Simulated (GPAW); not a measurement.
**HgS (Metacinnabar): what the settings do to the optical spectrum**

Settings are changed, step by step, from a base run on HgS (Metacinnabar).

Method: DFT, LDA, plane-wave PAW (GPAW data sets), scalar-relativistic, RPA, optical limit, in GPAW 26.7.0.

### Step 1. The structure

Symmetry: F-43m, No. 216, cubic system. Conventional cell: a = 5.852 Å, b = 5.852 Å, c = 5.852 Å, α = 90.00°, β = 90.00°, γ = 90.00°. Nearest to Hg lie 4 S at 2.53 Å. Nearest to S lie 4 Hg at 2.53 Å. Farther neighbours and most contacts between anions are not listed.

Coordinates:

```cif
data_structure
_symmetry_space_group_name_H-M 'F-43m'
_symmetry_Int_Tables_number 216
_cell_length_a 5.8517
_cell_length_b 5.8517
_cell_length_c 5.8517
_cell_angle_alpha 90.000
_cell_angle_beta 90.000
_cell_angle_gamma 90.000
_cell_volume 200.38
loop_
_atom_site_label
_atom_site_type_symbol
_atom_site_symmetry_multiplicity
_atom_site_Wyckoff_symbol
_atom_site_fract_x
_atom_site_fract_y
_atom_site_fract_z
_atom_site_occupancy
Hg1 Hg 4 a 0.00000 0.00000 0.00000 1
S1 S 4 c 0.25000 0.25000 0.25000 1
```

### Step 2. Ground state

First the ground state: is it a metal or has it a gap?

This step: DFT, LDA, plane-wave PAW (GPAW data sets), scalar-relativistic, ground state (GPAW 26.7.0).

Input file gs.py:

```python
from ase import Atoms
from ase.dft.bandgap import bandgap
from gpaw import GPAW, PW, FermiDirac

atoms = Atoms(['Hg', 'S'],
              cell=[[0.000000000000, 2.925850000000, 2.925850000000],
                    [2.925850000000, 0.000000000000, 2.925850000000],
                    [2.925850000000, 2.925850000000, 0.000000000000]],
              scaled_positions=[[0.000000000000, 0.000000000000, 0.000000000000],
                                [0.750000000000, 0.750000000000, 0.750000000000]],
              pbc=[True, True, True])
atoms.calc = GPAW(mode=PW(450), xc='LDA', kpts={'size': (7, 7, 7), 'gamma': True},
                  occupations=FermiDirac(0.05), maxiter=150, txt='gs.txt')
print('energy (eV)', atoms.get_potential_energy())
print('Fermi level (eV)', atoms.calc.get_fermi_level())
print('valence electrons', atoms.calc.get_number_of_electrons())
print('gap (eV)', bandgap(atoms.calc, output=None)[0])
print('direct gap (eV)', bandgap(atoms.calc, direct=True, output=None)[0])
atoms.calc.write('gs.gpw')
```

The run is started by

```console
OMP_NUM_THREADS=1 python gs.py
```

Numbers of over 12 decimals in the logs are rounded to 6 here.

What it wrote:

```text
__  _  _
 | _ |_)|_||  |
 |__||  | ||/\| - 26.7.0

Versions:
  Python: 3.12.14
  ASE:    3.29.0
  Numpy:  2.5.5
  Scipy:  1.18.1
  Libxc:  7.0.0

Input parameters:
  mode=PW(ecut=450.000000),
  kpts=MonkhorstPack(size=(7, 7, 7), gamma=True),
  maxiter=150,
  occupations=Occupations(name='fermi-dirac', width=0.05, fixmagmom=False),
  xc=XC(name='LDA')

Diagonalizing LCAO Hamiltonian
Converting LCAO to pw mode

[...]
| band index |      eig [eV] | occ [0-2] |
|          0 |       -58.729 |     2.000 |
|        ... |               |           |
|          5 |        -3.111 |     2.000 |
|          6 |        -3.111 |     2.000 |
[...]
|         14 |         9.976 |     0.000 |
|         15 |         9.976 |     0.000 |

No gap
No difference between direct/indirect transitions

--- standard output ---
energy (eV) -6.770208
Fermi level (eV) 4.168914
valence electrons 24.0
gap (eV) 0.0
direct gap (eV) 0.0
[key lines of the parts left out:]
Converged in 9 steps
Free energy:      -6.770586
dipole moment: (-17.343267, -17.343267, -17.343267)  # |e|*Ang
```

Wall time 10 s (1 thread of Arm Neoverse V1, shared host); peak memory 0.14 GiB.

This step gave:

| Property | Result |
| --- | --- |
| energy | -6.770 eV |
| Fermi energy | 4.169 eV |
| electrons | 24 |

There are states at the Fermi level within the smearing, so the occupations stay smeared and the carriers get a Drude term.

### Step 3. Bands for the response

The response needs many more empty bands than the density does.

This step: DFT, LDA, plane-wave PAW (GPAW data sets), scalar-relativistic, bands at fixed density (GPAW 26.7.0).

Input file nscf.py:

```python
from ase.dft.bandgap import bandgap
from gpaw import GPAW, FermiDirac

calc = GPAW('gs.gpw').fixed_density(kpts={'size': (16, 16, 16), 'gamma': True}, nbands=44, convergence={'bands': 38},
                                    occupations=FermiDirac(0.05), txt='nscf.txt')
print('gap (eV)', bandgap(calc, output=None)[0])
print('direct gap (eV)', bandgap(calc, direct=True, output=None)[0])
print('top band over the Fermi level (eV)', min(calc.get_eigenvalues(kpt=k)[37] for k in range(len(calc.get_ibz_k_points()))) - calc.get_fermi_level())
calc.write('full.gpw', mode='all')
```

The run is started by

```console
OMP_NUM_THREADS=1 python nscf.py
```

What it wrote:

```text
Diagonalizing LCAO Hamiltonian
Converting LCAO to pw mode
convergence criteria:
- Maximum integral of absolute [eigenst]ate change: 4e-08 eV^2 / valence electron
maximum number of iterations: 150

SCF iterations
|iter     |      energy | eigst |  dens |
|iter:   1||             | +3.42 |       |
|iter:   2||             | +2.01 |       |
|iter:   3||             | +0.98 |       |
[...]
|iter:  12||             | -6.75 |       |
|iter:  13||             | -7.39 |       |
|iter:  14||             | -7.90c|       |
SCF steps: 14
  __  _  _
 | _ |_)|_||  |
 |__||  | ||/\| - 26.7.0

Versions:
  Python: 3.12.14
  ASE:    3.29.0
  Numpy:  2.5.5
  Scipy:  1.18.1
  Libxc:  7.0.0

Input parameters:
  mode=PW(ecut=450.000000),
  convergence={'bands': 38},
  gpts=array([21, 21, 21]),
  kpts=MonkhorstPack(size=(16, 16, 16), gamma=True),
  maxiter=150,
  nbands=44,
  occupations=Occupations(name='fermi-dirac', width=0.05, fixmagmom=False),
  parallel={},
  xc=XC(name='LDA')

--- standard output ---
gap (eV) 0.0
direct gap (eV) 0.0
top band over the Fermi level (eV) 30.984676
```

Wall time 3.3 min (1 thread); peak memory 0.31 GiB.

### Step 4. Dielectric function, RPA

Local fields let the induced charge screen the field inside the cell, which as a rule lowers ε, most along directions where the density is uneven.

This step: DFT, LDA, plane-wave PAW (GPAW data sets), scalar-relativistic, RPA, optical limit (GPAW 26.7.0).

Input file df.py:

```python
from gpaw.response.df import DielectricFunction

df = DielectricFunction('full.gpw', frequencies={'type': 'nonlinear', 'domega0': 0.03, 'omega2': 8},
                        ecut=50,
                        eta=0.2,
                        nbands=38,
                        rate=0.05,
                        txt='df.txt')
for direction in ['x']:
    df.get_dielectric_function(xc='RPA', direction=direction, filename=f'df_{direction}.csv')
```

The run is started by

```console
OMP_NUM_THREADS=1 python df.py
```

What it wrote:

```text
Using integrator: PointIntegrator
NonLinearFrequencyDescriptor(from 0.000 to 98.221 eV, 539 points)
Nonperiodic BCs:  [False False False]
Using integrator: PointIntegrator
NonLinearFrequencyDescriptor(from 0.000 to 98.221 eV, 539 points)
Nonperiodic BCs:  [False False False]
Using integrator: PointIntegrator

Calculating chi0 body with:
    Ground state adapter containing:
    Number of spins: 1
    Number of kpoints: 4096
    Number of irreducible kpoints: 145
    Number of completely occupied states: 9
    Number of partially occupied states: 13

[...]
Integral kind: spectral function wings

Calculating drude chi0 with:
    Number of frequency points:539
    Plasma frequency decay rate: 0.05 eV

    Ground state adapter containing:
    Number of spins: 1
    Number of kpoints: 4096
    Number of irreducible kpoints: 145
    Number of completely occupied states: 9
    Number of partially occupied states: 13

Symmetries of q_c:
    Direct symmetries (Uq -> q): 24
    Indirect symmetries (TUq -> q): 24
In total 48 allowed symmetries.

145 groups of equivalent kpoints. 96.4599609375% reduction.

Integral kind: intraband
Plasma frequency:
[[0.3+0.j 0. +0.j 0. -0.j]
 [0. +0.j 0.3+0.j 0. -0.j]
 [0. -0.j 0. -0.j 0.3+0.j]]
```

The job ended after 32 s (1 thread; peak memory 0.32 GiB).

This step gave:

| Property | Result |
| --- | --- |
| main peak of the optical conductivity above 1 eV, first axis | 5.556 eV |

The Im ε, E ∥ x has structure finer than the step of the table below, so its rows give means over 0.5 eV, whole bins alone (the curve runs from 0.305 to 15.0 eV). Peaks (eV: height): 2.70: 6.95, 5.51: 7.05, 6.93: 5.53.

Im ε, E ∥ x against photon energy; means over each step:

| photon energy (eV) | Im ε, E ∥ x |
| --- | --- |
| 1.0 | 4.41 |
| 1.5 | 4.53 |
| 2.0 | 5.16 |
| 2.5 | 6.58 |
| 3.0 | 6.26 |
| 3.5 | 5.17 |
| 4.0 | 4.45 |
| 4.5 | 4.30 |
| 5.0 | 4.92 |
| 5.5 | 6.67 |
| 6.0 | 5.31 |
| 6.5 | 4.70 |
| 7.0 | 5.25 |
| 7.5 | 4.84 |
| 8.0 | 4.38 |
| 8.5 | 3.25 |
| 9.0 | 2.62 |
| 9.5 | 2.30 |
| 10.0 | 2.25 |
| 10.5 | 2.01 |
| 11.0 | 1.56 |
| 11.5 | 1.42 |
| 12.0 | 1.21 |
| 12.5 | 1.27 |
| 13.0 | 1.30 |
| 13.5 | 1.15 |
| 14.0 | 0.966 |
| 14.5 | 0.804 |

### Step 5. Local-field cutoff, 100 eV

The size of the dielectric matrix is changed.

df.py, as its differences from that of step 4:

```diff
@@ -3,3 +3,3 @@
 df = DielectricFunction('full.gpw', frequencies={'type': 'nonlinear', 'domega0': 0.03, 'omega2': 8},
-                        ecut=50,
+                        ecut=100,
                         eta=0.2,
```

The run is started by

```console
OMP_NUM_THREADS=1 python df.py
```

What it wrote:

```text
Using integrator: PointIntegrator
NonLinearFrequencyDescriptor(from 0.000 to 98.221 eV, 539 points)
Nonperiodic BCs:  [False False False]
Using integrator: PointIntegrator
NonLinearFrequencyDescriptor(from 0.000 to 98.221 eV, 539 points)
Nonperiodic BCs:  [False False False]
Using integrator: PointIntegrator

Calculating chi0 body with:
    Ground state adapter containing:
    Number of spins: 1
    Number of kpoints: 4096
    Number of irreducible kpoints: 145
    Number of completely occupied states: 9
    Number of partially occupied states: 13

[...]
Integral kind: spectral function wings

Calculating drude chi0 with:
    Number of frequency points:539
    Plasma frequency decay rate: 0.05 eV

    Ground state adapter containing:
    Number of spins: 1
    Number of kpoints: 4096
    Number of irreducible kpoints: 145
    Number of completely occupied states: 9
    Number of partially occupied states: 13

Symmetries of q_c:
    Direct symmetries (Uq -> q): 24
    Indirect symmetries (TUq -> q): 24
In total 48 allowed symmetries.

145 groups of equivalent kpoints. 96.4599609375% reduction.

Integral kind: intraband
Plasma frequency:
[[0.3+0.j 0. +0.j 0. -0.j]
 [0. +0.j 0.3+0.j 0. -0.j]
 [0. -0.j 0. -0.j 0.3+0.j]]
```

Wall time 36 s (1 thread); peak memory 0.57 GiB.

Read-outs, printed or worked out from the files:

| Property | Result |
| --- | --- |
| main peak of the optical conductivity above 1 eV, first axis | 5.560 eV |

The Im ε has structure finer than the step of the table below, so its rows give means over 0.5 eV, whole bins alone (the curve runs from 0.305 to 15.0 eV). Peaks (eV: height): base run 2.70: 6.95, 5.51: 7.05, 6.93: 5.53; local-field cutoff, 100 eV 2.70: 6.86, 5.51: 7.08, 6.93: 5.55.

The runs together. Table of Im ε by photon energy; means over each step:

| photon energy (eV) | base run | local-field cutoff, 100 eV |
| --- | --- | --- |
| 1.0 | 4.41 | 4.37 |
| 1.5 | 4.53 | 4.47 |
| 2.0 | 5.16 | 5.07 |
| 2.5 | 6.58 | 6.48 |
| 3.0 | 6.26 | 6.20 |
| 3.5 | 5.17 | 5.14 |
| 4.0 | 4.45 | 4.43 |
| 4.5 | 4.30 | 4.28 |
| 5.0 | 4.92 | 4.91 |
| 5.5 | 6.67 | 6.70 |
| 6.0 | 5.31 | 5.37 |
| 6.5 | 4.70 | 4.74 |
| 7.0 | 5.25 | 5.27 |
| 7.5 | 4.84 | 4.86 |
| 8.0 | 4.38 | 4.39 |
| 8.5 | 3.25 | 3.25 |
| 9.0 | 2.62 | 2.60 |
| 9.5 | 2.30 | 2.27 |
| 10.0 | 2.25 | 2.24 |
| 10.5 | 2.01 | 2.05 |
| 11.0 | 1.56 | 1.57 |
| 11.5 | 1.42 | 1.42 |
| 12.0 | 1.21 | 1.21 |
| 12.5 | 1.27 | 1.27 |
| 13.0 | 1.30 | 1.30 |
| 13.5 | 1.15 | 1.15 |
| 14.0 | 0.966 | 0.968 |
| 14.5 | 0.804 | 0.808 |

The conductivity's main peak above 1 eV stays at 5.56 eV, at about the same cost with the bands' step included (this step alone took 36 s, against 32 s).

### Step 6. Fewer bands

The geometry of step 4 again, with the band count changed.

How many empty bands does the window need?

df.py, as its differences from that of step 5:

```diff
@@ -3,5 +3,5 @@
 df = DielectricFunction('full.gpw', frequencies={'type': 'nonlinear', 'domega0': 0.03, 'omega2': 8},
-                        ecut=100,
+                        ecut=50,
                         eta=0.2,
-                        nbands=38,
+                        nbands=20,
                         rate=0.05,
```

The run is started by

```console
OMP_NUM_THREADS=1 python df.py
```

What it wrote:

```text
Using integrator: PointIntegrator
NonLinearFrequencyDescriptor(from 0.000 to 78.754 eV, 518 points)
Nonperiodic BCs:  [False False False]
Using integrator: PointIntegrator
NonLinearFrequencyDescriptor(from 0.000 to 78.754 eV, 518 points)
Nonperiodic BCs:  [False False False]
Using integrator: PointIntegrator

Calculating chi0 body with:
    Ground state adapter containing:
    Number of spins: 1
    Number of kpoints: 4096
    Number of irreducible kpoints: 145
    Number of completely occupied states: 9
    Number of partially occupied states: 13

[...]
Integral kind: spectral function wings

Calculating drude chi0 with:
    Number of frequency points:518
    Plasma frequency decay rate: 0.05 eV

    Ground state adapter containing:
    Number of spins: 1
    Number of kpoints: 4096
    Number of irreducible kpoints: 145
    Number of completely occupied states: 9
    Number of partially occupied states: 13

Symmetries of q_c:
    Direct symmetries (Uq -> q): 24
    Indirect symmetries (TUq -> q): 24
In total 48 allowed symmetries.

145 groups of equivalent kpoints. 96.4599609375% reduction.

Integral kind: intraband
Plasma frequency:
[[0.3+0.j 0. +0.j 0. -0.j]
 [0. +0.j 0.3+0.j 0. -0.j]
 [0. -0.j 0. -0.j 0.3+0.j]]
```

The job ended after 17 s (1 thread; peak memory 0.32 GiB).

The runs together. The Im ε by photon energy; read off at these points:

| photon energy (eV) | base run | fewer bands |
| --- | --- | --- |
| 0.50 | 4.18 | 4.18 |
| 1.00 | 4.55 | 4.54 |
| 1.50 | 4.69 | 4.68 |
| 2.00 | 5.27 | 5.25 |
| 2.50 | 6.65 | 6.60 |
| 2.70 | 6.95 | 6.91 |
| 3.00 | 6.19 | 6.16 |
| 3.50 | 5.09 | 5.05 |
| 4.00 | 4.31 | 4.26 |
| 4.50 | 4.38 | 4.32 |
| 5.00 | 4.87 | 4.74 |
| 5.50 | 7.02 | 6.82 |
| 6.00 | 5.23 | 5.10 |
| 6.50 | 4.57 | 4.41 |
| 6.93 | 5.53 | 5.34 |
| 7.00 | 5.43 | 5.27 |
| 7.50 | 4.90 | 4.79 |
| 8.00 | 4.43 | 4.42 |
| 8.50 | 3.20 | 3.28 |
| 9.00 | 2.60 | 2.66 |
| 9.50 | 2.31 | 2.36 |
| 10.00 | 2.25 | 2.29 |
| 10.50 | 2.00 | 2.13 |
| 11.00 | 1.54 | 1.63 |
| 11.50 | 1.44 | - |
| 12.00 | 1.18 | - |
| 12.50 | 1.28 | - |
| 13.00 | 1.31 | - |
| 13.50 | 1.15 | - |
| 14.00 | 0.974 | - |
| 14.50 | 0.815 | - |

The conductivity's main peak above 1 eV stays at 5.56 eV, at about the same cost with the bands' step included (this step alone took 17 s, against 32 s).

The most distinct maxima of the Im ε (base run) lie at 2.70, 5.51 and 6.93 eV, the highest at 5.51 eV.

### Step 7. Broadening, 0.02 eV

The broadening is typed; it stands in for lifetimes and for the finite mesh, and it sets peak heights.

df.py, as its differences from that of step 6:

```diff
@@ -4,4 +4,4 @@
                         ecut=50,
-                        eta=0.2,
-                        nbands=20,
+                        eta=0.02,
+                        nbands=38,
                         rate=0.05,
```

The run is started by

```console
OMP_NUM_THREADS=1 python df.py
```

What it wrote:

```text
Using integrator: PointIntegrator
NonLinearFrequencyDescriptor(from 0.000 to 98.221 eV, 539 points)
Nonperiodic BCs:  [False False False]
Using integrator: PointIntegrator
NonLinearFrequencyDescriptor(from 0.000 to 98.221 eV, 539 points)
Nonperiodic BCs:  [False False False]
Using integrator: PointIntegrator

Calculating chi0 body with:
    Ground state adapter containing:
    Number of spins: 1
    Number of kpoints: 4096
    Number of irreducible kpoints: 145
    Number of completely occupied states: 9
    Number of partially occupied states: 13

[...]
Integral kind: spectral function wings

Calculating drude chi0 with:
    Number of frequency points:539
    Plasma frequency decay rate: 0.05 eV

    Ground state adapter containing:
    Number of spins: 1
    Number of kpoints: 4096
    Number of irreducible kpoints: 145
    Number of completely occupied states: 9
    Number of partially occupied states: 13

Symmetries of q_c:
    Direct symmetries (Uq -> q): 24
    Indirect symmetries (TUq -> q): 24
In total 48 allowed symmetries.

145 groups of equivalent kpoints. 96.4599609375% reduction.

Integral kind: intraband
Plasma frequency:
[[0.3+0.j 0. +0.j 0. -0.j]
 [0. +0.j 0.3+0.j 0. -0.j]
 [0. -0.j 0. -0.j 0.3+0.j]]
```

Elapsed: 31 s, on 1 thread; peak memory 0.32 GiB.

The sum runs over mesh points 0.12 Å⁻¹ apart with no interpolation, so peaks are partly noise of the mesh, and the Drude plasma energy, a sum over the Fermi surface, isn't converged.

The Im ε has structure finer than the step of the table below, so its rows give means over 0.5 eV, whole bins alone (the curve runs from 0.305 to 15.0 eV). Peaks (eV: height): base run 2.70: 6.95, 5.51: 7.05, 6.93: 5.53; broadening, 0.02 eV 0.34: 22.5, 0.88: 10.1, 2.06: 9.10, 2.36: 12.5, 2.70: 11.7, 2.90: 10.4, 5.51: 11.0.

The runs together. Im ε against photon energy; means over each step:

| photon energy (eV) | base run | broadening, 0.02 eV |
| --- | --- | --- |
| 1.0 | 4.41 | 5.07 |
| 1.5 | 4.53 | 4.64 |
| 2.0 | 5.16 | 4.89 |
| 2.5 | 6.58 | 7.92 |
| 3.0 | 6.26 | 6.68 |
| 3.5 | 5.17 | 5.08 |
| 4.0 | 4.45 | 4.51 |
| 4.5 | 4.30 | 4.18 |
| 5.0 | 4.92 | 4.57 |
| 5.5 | 6.67 | 8.17 |
| 6.0 | 5.31 | 5.17 |
| 6.5 | 4.70 | 4.37 |
| 7.0 | 5.25 | 5.85 |
| 7.5 | 4.84 | 5.14 |
| 8.0 | 4.38 | 4.78 |
| 8.5 | 3.25 | 3.03 |
| 9.0 | 2.62 | 2.53 |
| 9.5 | 2.30 | 2.20 |
| 10.0 | 2.25 | 2.27 |
| 10.5 | 2.01 | 2.08 |
| 11.0 | 1.56 | 1.43 |
| 11.5 | 1.42 | 1.43 |
| 12.0 | 1.21 | 1.07 |
| 12.5 | 1.27 | 1.27 |
| 13.0 | 1.30 | 1.37 |
| 13.5 | 1.15 | 1.17 |
| 14.0 | 0.966 | 0.950 |
| 14.5 | 0.804 | 0.775 |

### Step 8. What came out

```
main peak of the optical conductivity above 1 eV, first axis : 5.56 eV
```

In words: The conductivity's main peak above 1 eV changes by under 1 % in “local-field cutoff, 100 eV” and “fewer bands”. The carriers' damping of 0.05 eV is typed, not computed; it shapes the response at the lowest energies. Spin-orbit coupling is left out although heavy atoms are present. The sum runs over mesh points, so small or evenly spaced maxima can still be ripples of the mesh. In this version of GPAW the matrix elements of the optical limit are incomplete, which can lower ε − 1 by up to a tenth where first-row anions or d states rule, and shift it by more in d metals. GPAW's carrier term has the form −ωp²/(ω + i·rate)², which damps like twice the rate and fails at low energy, so the curves leave the lowest energies out.

[Machine, clock and banner lines and Python warnings are left out of the logs.]

[Logs are printed without paths, hosts, clocks, repeated set-up lines and the standing remarks that a program may print on its own settings, such as how far it seeks lower states.]

[Hosts, paths, dates, database ids (printed as entryN), source tags and the programs' standing remarks are cut or masked in the printed files.]
